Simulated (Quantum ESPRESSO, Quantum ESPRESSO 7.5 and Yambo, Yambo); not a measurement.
# Excitons of AgBr (Bromargyrite): kernels and approximations

Wanted: excitons and ε₂ of AgBr (Bromargyrite), with cost.

Calculated with Quantum ESPRESSO 7.5 and Yambo 5.3.0; PBE and many-body steps on it, plane waves.

## (1) The structure

Symmetry: Fm-3m, No. 225, cubic system. Conventional cell: a = 5.775 Å, b = 5.775 Å, c = 5.775 Å, α = 90.00°, β = 90.00°, γ = 90.00°. Nearest to Ag lie 6 Br at 2.89 Å. Nearest to Br lie 6 Ag at 2.89 Å. Farther neighbours and most contacts between anions are not listed.

The cell and positions come from the Crystallography Open Database and are kept as given unless a step says otherwise.

## (2) Empty states on the mesh, 4×4×4 mesh, 218 bands

This step: Quantum ESPRESSO 7.5; DFT, PBE, plane waves, norm-conserving pseudopotentials.

The sums over transitions need many empty states on a uniform mesh; this step solves for them.

pw.in reads:

```
&control
  calculation = 'nscf'
  prefix = 'x'
  outdir = 'o'
  pseudo_dir = 'pseudo'
/
&system
  ibrav = 0
  nat = 2
  ntyp = 2
  ecutwfc = 76.0
  nbnd = 218
  force_symmorphic = .true.
/
&electrons
  conv_thr = 1e-9
  electron_maxstep = 80
  diago_full_acc = .true.
  diago_thr_init = 5e-6
/
ATOMIC_SPECIES
  Ag 107.87 Ag.upf
  Br 79.904 Br.upf
CELL_PARAMETERS angstrom
  0.0000000000 2.8872500000 2.8872500000
  2.8872500000 -0.0000000000 2.8872500000
  2.8872500000 2.8872500000 0.0000000000
ATOMIC_POSITIONS crystal
  Ag 0.0000000000 0.0000000000 0.0000000000
  Br 0.5000000000 0.5000000000 0.5000000000
K_POINTS automatic
  4 4 4 0 0 0
```

Command:

```
$ OMP_NUM_THREADS=1 mpirun -n 4 pw.x -nk 4 -in pw.in > pw.out
```

What it wrote:

```text
Program PWSCF v.7.5 starts

     This program is part of the open-source Quantum ESPRESSO suite
     for quantum simulation of materials; please cite
         "P. Giannozzi et al., J. Phys.:Condens. Matter 21 395502 (2009);
         "P. Giannozzi et al., J. Phys.:Condens. Matter 29 465901 (2017);
         "P. Giannozzi et al., J. Chem. Phys. 152 154105 (2020);
     in publications or presentations arising from this work. More details at

     Atomic positions and unit cell read from directory:
     o/x.save/

     Message from routine setup:
[...]
k =-0.3536-0.3536 0.3536 (  3648 PWs)   bands (ev):

[...]
66.0470  66.8333  67.2346  67.8987  68.3265  68.3265  70.0729  70.0729
     [... 16 further rows ...]
   145.4588 146.8847 148.1531 148.1531 148.9184 148.9184 150.8569 151.1782
   151.1782 151.7489

          k = 0.3536 0.0000 0.0000 (  3615 PWs)   bands (ev):

     [... further k-points ...]

     highest occupied, lowest unoccupied level (ev):     9.3930   10.0695

     XML data file, pseudopotentials, collected wavefunctions

=------------------------------------------------------------------------------=
   JOB DONE.
=------------------------------------------------------------------------------=
```

Run time: 17 s. Hardware: 4 MPI ranks of Intel Xeon 6975P-C (Granite Rapids), shared host; peak memory 0.51 GiB; 68 s of CPU time.

This step gave:

```
gap                                                           : 0.6765 eV
k of the valence top                                          : 0, 0, -0.5
k of the conduction bottom                                    : 0, 0, 0
least direct gap                                              : 2.544 eV
k points computed                                             : 8
lowest point of the top converged band, above the valence top : 140.0635 eV
```

On this mesh the gap is 0.676 eV.

The density comes from a self-consistent run that is not shown.

## (3) Conversion and set-up

This step: Yambo 5.3.0; conversion and set-up on PBE, plane waves, norm-conserving pseudopotentials.

The states are converted to the many-body program's format and the q mesh is built.

Command:

```
$ (cd o/x.save; p2y > p2y.log; mv SAVE ../..); yambo > setup.log
```

What it wrote:

```text
 Yambo, version 5.3.0

 [02] CORE Variables Setup
 =========================

  [02.01] Unit cells
  ==================

  Cell kind             :  FCC
  Atoms in the cell     :  Ag  Br
  number of Ag atoms    :  1
  number of Br atoms    :  1

  List of atomic masses
  Mass of Ag    :  107.8700
  Mass of Br    :  79.90400

  List of atomic coordinates    : [cc]
  Ag1       :  0.000000  0.000000  0.000000  order 1
  Br1       :  5.456112  5.456112  5.456112  order 2

  Alat factors          :  5.456112  5.456112  5.456112 [a.u.]
  Direct lattice volume :  324.8477 [a.u.]
[...]
==========================================

 IBZ Q-points                                      :   8
 BZ  Q-points                                      :   64

 K/Q-points units:
 rlu = crystal or reduced units; cc = cartesian coordinates; iku = interal k-units

 Q [1]          [rlu]:  0.000000  0.000000  0.000000
 Q [2]          [rlu]:  0.87369E-17  0.87369E-17  0.25000
 Q [3]          [rlu]: -0.17474E-16 -0.17474E-16 -0.50000
[...]
Q [7]          [rlu]:  0.55646E-16 -0.50000     -0.50000
 Q [8]          [rlu]:  0.250000 -0.500000 -0.250000

  [03.01] X indexes
  =================

   [03.01.01] Sigma indexes
   ========================

 [06] Game Over & Game summary
```

## (4) Screening and self-energy, 4×4×4 mesh, 218 bands, screening to 210.9 eV

Now the one-shot GW correction: screening in the RPA, then the self-energy of the levels asked for.

This step: G0W0 on PBE, plane waves, norm-conserving pseudopotentials.

gw1.in reads:

```
HF_and_locXC
gw0
dyson
ppa
em1d
rim_cut
RandQpts= 1000000
RandGvec= 1 RL
EXXRLvcs= 76 Ry
VXCRLvcs= 304 Ry
Chimod= "HARTREE"
% BndsRnXp
 1 | 218 |
%
NGsBlkXp= 15.5 Ry
% LongDrXp
 1 | 1 | 1 |
%
% GbndRnge
 1 | 218 |
%
DysSolver= "n"
ExtendOut
PPAPntXp= 27.21138 eV
% QPkrange
 3 | 3 | 17 | 20 |
 1 | 1 | 17 | 20 |
%
```

Command:

```
$ OMP_NUM_THREADS=1 mpirun -n 4 yambo -F gw1.in -J gw1 -C gw1 > gw1.log
```

What it wrote:

```text
 Yambo, version 5.3.0

 [02] CORE Variables Setup
 =========================

  [... cell, symmetries and grids as in the set-up ...]

  [02.05] Energies & Occupations
  ==============================

  [X] === General ===
  [X] Electronic Temperature                        :  0.000000  0.000000 [eV K]
  [X] Bosonic    Temperature                        :  0.000000  0.000000 [eV K]
  [X] Finite Temperature mode                       : no
  [X] El. density                                   :  0.74786E+24 [cm-3]
[...]
QP @ state[ 1 ] b range                          :  17  20
   QP @ state[ 2 ] K range                          :  3  3
   QP @ state[ 2 ] b range                          :  17  20
   GF energies kind                                 : Perdew, Burke & Ernzerhof(X)+Perdew, Burke & Ernzerhof(C)
   GF WF`s kind                                     : Perdew, Burke & Ernzerhof(X)+Perdew, Burke & Ernzerhof(C)
   Xs energies kind                                 : Perdew, Burke & Ernzerhof(X)+Perdew, Burke & Ernzerhof(C)
   Xs WF`s kind                                     : Perdew, Burke & Ernzerhof(X)+Perdew, Burke & Ernzerhof(C)

 [11] Game Over & Game summary
```

This step gave:

```
G0W0 gap on the points computed              : 2.093 eV
starting gap on the mesh                     : 0.6765 eV
k of the valence top                         : 0, 0, -0.5
k of the conduction bottom                   : 0, 0, 0
least direct G0W0 gap on the computed points : 4.463 eV
```

The gap on the mesh goes from 0.68 eV to 2.09 eV, a correction of +1.42 eV.

The gap opens by 1.417 eV; the next steps shift the empty bands rigidly by 1.919 eV, the correction at the start's least direct gap.

## (5) Excitons

Optical absorption needs the electron-hole interaction, solved here in a basis of vertical transitions on the mesh.

This step: Bethe-Salpeter equation on PBE with a scissors shift, plane waves, norm-conserving pseudopotentials.

bse3.in reads:

```
optics
bss
bse
em1s
dipoles
rim_cut
RandQpts= 1000000
RandGvec= 1 RL
Chimod= "HARTREE"
BSKmod= "SEX"
BSEmod= "resonant"
BSSmod= "d"
BSENGexx= 30 Ry
BSENGBlk= 6 Ry
% BSEQptR
 1 | 1 |
%
% BSEBands
 11 | 23 |
%
% BEnRange
 0 | 9 | eV
%
% BDmRange
 0.1 | 0.1 | eV
%
BEnSteps= 181
% BLongDir
 1 | 0 | 0 |
%
% BndsRnXs
 1 | 111 |
%
NGsBlkXs= 6 Ry
% LongDrXs
 1 | 1 | 1 |
%
% KfnQP_E
 1.919 | 1.0 | 1.0 |
%
WRbsWF
```

Command:

```
$ OMP_NUM_THREADS=1 mpirun -n 4 yambo -F bse3.in -J bse3 -C bse3 > bse3.log
```

What it wrote:

```text
 Yambo, version 5.3.0

 [02] CORE Variables Setup
 =========================

  [... cell, symmetries and grids as in the set-up ...]

  [02.05] Energies & Occupations
  ==============================

  [X] === General ===
  [X] Electronic Temperature                        :  0.000000  0.000000 [eV K]
  [X] Bosonic    Temperature                        :  0.000000  0.000000 [eV K]
  [X] Finite Temperature mode                       : no
  [X] El. density                                   :  0.74786E+24 [cm-3]
  [X] Fermi Level                                   :  9.392987 [eV]

  [X] === Gaps and Widths ===
  [X] Conduction Band Min                           :  0.676466 [eV]
  [X] Valence Band Max                              :  0.000000 [eV]
  [X] Filled Bands                                  :  18
  [X] Empty Bands                                   :   19  218
  [X] Direct Gap                                    :  2.544364 [eV]
  [X] Direct Gap localized at k                     :  1
  [X] Indirect Gap                                  :  0.676466 [eV]
  [X] Indirect Gap between kpts                     :  3  1
  [X] Last valence band width                       :  2.238986 [eV]
  [X] 1st conduction band width                     :  4.251732 [eV]

 [03] Transferred momenta grid and indexing
 ==========================================

 [BZ sampling] Q-grid is User defined and/or read from the database

 IBZ Q-points                                      :   8
 BZ  Q-points                                      :   64

 K/Q-points units:
 rlu = crystal or reduced units; cc = cartesian coordinates; iku = interal k-units

 Q [1]          [rlu]:  0.000000  0.000000  0.000000
 Q [2]          [rlu]:  0.87369E-17  0.87369E-17  0.25000
 Q [3]          [rlu]: -0.17474E-16 -0.17474E-16 -0.50000
 Q [4]          [rlu]: -0.27823E-16  0.25000      0.25000
 Q [5]          [rlu]: -0.58773E-17  0.25000      0.50000
 Q [6]          [rlu]: -0.17474E-16  0.25000     -0.25000
 Q [7]          [rlu]:  0.55646E-16 -0.50000     -0.50000
 Q [8]          [rlu]:  0.250000 -0.500000 -0.250000

  [03.01] X + BSE indexes
  =======================

   [03.01.01] Sigma indexes
   ========================

 [04] Coloumb potential Random Integration (RIM)
 ===============================================

  [04.01] RIM initialization
  ==========================

  * Diagonal components only detected *

  8 x (sBL volume)        :  0.095449 [a.u.]
  sBZ random points       :  1000000
  Points outside the sBZ  :   7987327
  RL volume               :  0.763589 [a.u.]
  Integrated volume       :  0.764801 [a.u.]

  [04.02] RIM integrals
  =====================

  Gamma point sphere radius             :  0.082897 [a.u.]
  Points outside the sphere             :   799513
  [Int_sBZ(q=0) 1/q^2]*(Vol_sBZ)^(-1/3) =:  7.764325
                                 should be <:  7.795600

  Summary of Coulomb integrals for non-metallic bands |Q|[au] RIM/Bare

  Q [1] 0.100000E-4 0.995988 * Q [2] 0.249326 1.066027
  Q [4] 0.287897 1.065367 * Q [6] 0.407147 1.027704
  Q [5] 0.477423 1.020621 * Q [3] 0.498652 1.018189
  Q [7] 0.575793 1.014680 * Q [8] 0.643756 1.011664

 [WARNING] [Xs] User bands 1-111 break level degeneracy

 [WARNING] [BS] User bands 11-23 break level degeneracy

 [05] External/Internal QP corrections
 =====================================

 [QP_apply] Action to be applied: USER defined scissor

  [05.01]  QP corrections report
  ==============================

  [K+QP] === General ===
  [K+QP] Electronic Temperature                     :  0.000000  0.000000 [eV K]
  [K+QP] Bosonic    Temperature                     :  0.000000  0.000000 [eV K]
  [K+QP] Finite Temperature mode                    : no
  [K+QP] El. density                                :  0.74786E+24 [cm-3]
  [K+QP] Fermi Level                                :  0.000000 [eV]

  [K+QP] === Gaps and Widths ===
  [K+QP] Conduction Band Min                        :  2.595466 [eV]
  [K+QP] Valence Band Max                           :  0.000000 [eV]
  [K+QP] Filled Bands                               :  18
  [K+QP] Empty Bands                                :   19  218
  [K+QP] Direct Gap                                 :  4.463364 [eV]
  [K+QP] Direct Gap localized at k                  :  1
  [K+QP] Indirect Gap                               :  2.595466 [eV]
  [K+QP] Indirect Gap between kpts                  :  3  1
  [K+QP] Last valence band width                    :  2.238986 [eV]
  [K+QP] 1st conduction band width                  :  4.251732 [eV]

  [coarse-grid] Minimum Bare Gap        [ev]:  0.676466
  [coarse-grid] Minimum Gap Correction  [ev]:  1.919000

  Eqp @ K [1]
  -90.08440 -60.60284 -60.60284 -60.60251 -60.60251 -60.60251 -53.60556 -53.60556
  -53.60556 -14.96934  -2.72106  -2.72106  -2.72106  -2.72037  -2.72037  -1.86790
   -1.86790  -1.86790   2.59547  11.85230  11.85230  11.85230  13.13686  13.65295
   13.65295  13.65295  14.89976  14.89976  19.23535  26.76802  26.76802  26.76802
   29.40270  29.40270  29.40270  29.41334  29.41334  29.41334  30.39201  30.39201
  Eqp @ K [2]
  -90.08425 -60.60284 -60.60284 -60.60250 -60.60250 -60.60250 -53.60626 -53.60563
[...]
Eqp @ K [3]
[...]
Eqp @ K [4]
[...]
Eqp @ K [5]
[...]
[... 2 further k-points ...]
  Eqp @ K [8]
[...]
-2.22836  -1.47952   5.68187   9.06528   9.59897   9.59897  14.70756  14.70756
   16.81002  17.70495  20.88920  20.88920  20.89444  21.74340  23.80798  23.80798
   24.22966  24.92816  27.93524  29.45654  29.52990  29.52990  30.67629  30.67629

 [06] Dipoles
 ============

  [06.01] Setup: observables and procedures
  =========================================

  [WARNING] [r,Vnl^pseudo] included in position and velocity dipoles.

  [WARNING] In case H contains other non local terms, these are neglected

 [07] Static Dielectric Matrix
 =============================

 [WR./bse3//ndb.em1s]------------------------------------------------------------
  Brillouin Zone Q/K grids (IBZ/BZ)                :    8   64    8   64
  RL vectors                                       :   4477 [WF]
  Coulomb cutoff potential                         : none
  Electronic Temperature                           :  0.000000 [K]
  Bosonic    Temperature                           :  0.000000 [K]
  Static diel. fun.  energies                      : Perdew, Burke & Ernzerhof(X)+Perdew, Burke & Ernzerhof(C)
  wavefunctions                                    : Perdew, Burke & Ernzerhof(X)+Perdew, Burke & Ernzerhof(C)
  Global Gauge                                     : length
  X matrix size                                    :   89
  X band range                                     :    1  111
  X e/h energy range                               : -1.000000 -1.000000 [eV]
  X Time ordering                                  : T
  X Hxc Kernel                                     : HARTREE
  X Drude frequency                                :  0.000000  0.000000
  X poles                                          :  100.0000 [o/o]
  RL vectors in the sum                            :   4477
  [r,Vnl] included                                 : yes
  Field direction                                  :  0.577350E-5  0.577350E-5  0.577350E-5
  BZ energy Double Grid                            : no
  BZ energy DbGd points                            : 0
  BZ Q point size factor                           : -1.000000
  X Optical Averaged directions                    : none

 [08] Bethe Salpeter Equation driver
 ===================================

  [08.01] Bethe Salpeter Equation @q1
  ===================================

   [08.01.01] Transition pre-analysis @q1
   ======================================

   [08.01.02] Transition Groups build-up @q1
   =========================================

   [BSK] Transition groups (total):  16
   [BSK] Size (resonant):  2560
   [BSK]         (total):  2560
   [BSK] N. of matrices :  1

   [08.01.03] Loading Dipoles @q1
   ==============================

   [08.01.04] Independent Particles properties @q1
   ===============================================

   ==========================================================

   [BSE] Exchange components :   941
   [BSE] Correlation components :    89   387

    [08.01.05.01] Screened interaction header I/O
    =============================================

    [08.01.05.02] Main kernel loop
    ==============================

    [08.01.05.03] Wave-Function Phases
    ==================================

    [BSE] WF phases found       :  51.28205 [o/o]

   [08.01.06] BSE solver(s) @q1
   ============================

   [08.01.07] Diago Solver @q1
   ===========================

 [11] Game Over & Game summary
```

Numbers from this step:

```yaml
transitions_in_the_window: 2560
direct_gap_of_the_transition_levels: 4.463 eV
lowest_state: 4.092 eV
first_strong_exciton_over_a_fiftieth_of_the_strongest_listed: 4.092 eV
binding_of_the_lowest_state_below_the_direct_gap: 0.3715 eV
coulomb_term_of_one_mesh_cell: 0.4223 eV
```

The binding is 0.88 times the screened Coulomb term of one mesh cell (0.42 eV), so it is not shown settled.

The lowest state lies at 4.092 eV, 0.371 eV under the direct gap.

Lines within 3 meV are set at the lowest of them, and the highest group, which the list may cut short, is left out. Lines of the exciton spectrum (strongest = 100):

| position (eV) | lines merged | strength, relative |
| --- | --- | --- |
| 4.092 | 3 | 41 |
| 4.834 | 2 | 0.0 |
| 4.919 | 3 | 0.0 |
| 5.052 | 3 | 100 |
| 5.104 | 2 | 0.0 |
| 5.150 | 3 | 0.0 |
| 5.155 | 3 | 0.0 |

The ε₂ has structure finer than the step of the table below, so its rows give means over 0.25 eV, whole bins alone (the curve runs from 0 to 9 eV). Peaks (eV: height): BSE 4.100: 12.6, 5.050: 31.0, 5.900: 26.9, 6.850: 7.54, 8.300: 5.88; no electron-hole interaction 4.450: 7.60, 5.500: 17.7, 6.400: 23.2, 7.250: 10.9, 8.750: 7.11.

Field along x; broadening 0.1 eV; transition window only. Limits: finite bands, cutoff and mesh; d shell near the gap, gap tends to lie low; no spin-orbit coupling; coarse k mesh; exciton not shown settled in the k mesh. ε₂ against photon energy; means over each step:

| photon energy (eV) | BSE | no electron-hole interaction |
| --- | --- | --- |
| 0.25 | 0.0419 | 0.0311 |
| 0.50 | 0.0462 | 0.0338 |
| 0.75 | 0.0513 | 0.0369 |
| 1.00 | 0.0574 | 0.0406 |
| 1.25 | 0.0647 | 0.0448 |
| 1.50 | 0.0736 | 0.0498 |
| 1.75 | 0.0848 | 0.0558 |
| 2.00 | 0.0991 | 0.0631 |
| 2.25 | 0.118 | 0.0722 |
| 2.50 | 0.144 | 0.0837 |
| 2.75 | 0.181 | 0.0990 |
| 3.00 | 0.239 | 0.120 |
| 3.25 | 0.343 | 0.151 |
| 3.50 | 0.572 | 0.200 |
| 3.75 | 1.40 | 0.294 |
| 4.00 | 7.38 | 0.542 |
| 4.25 | 5.21 | 1.98 |
| 4.50 | 2.03 | 5.38 |
| 4.75 | 4.19 | 1.49 |
| 5.00 | 20.6 | 1.25 |
| 5.25 | 10.5 | 3.21 |
| 5.50 | 4.74 | 13.6 |
| 5.75 | 12.5 | 8.86 |
| 6.00 | 17.7 | 3.87 |
| 6.25 | 6.09 | 12.6 |
| 6.50 | 4.00 | 16.5 |
| 6.75 | 5.96 | 6.38 |
| 7.00 | 3.89 | 6.59 |
| 7.25 | 2.30 | 8.44 |
| 7.50 | 2.49 | 3.04 |
| 7.75 | 2.36 | 2.74 |
| 8.00 | 1.90 | 2.37 |
| 8.25 | 4.31 | 2.12 |
| 8.50 | 4.47 | 2.60 |
| 8.75 | 4.35 | 5.63 |

The program warns that the window of bands cuts a degenerate level, which breaks the symmetry of states and spectrum.

(Continued in part 2 of 3.)

[Paths, hosts, dates, memory and timing lines, banners, echoed tables and standing remarks are left out of the program output.]

[Logs are printed without paths, hosts, clocks, repeated set-up lines and the standing remarks that a program may print on its own settings, such as how far it seeks lower states.]

[Runs of the session that timed out or met a known fault of the program may be left out.]

[Hosts, paths, dates, database ids (printed as entryN), source tags and the programs' standing remarks are cut or masked in the printed files.]
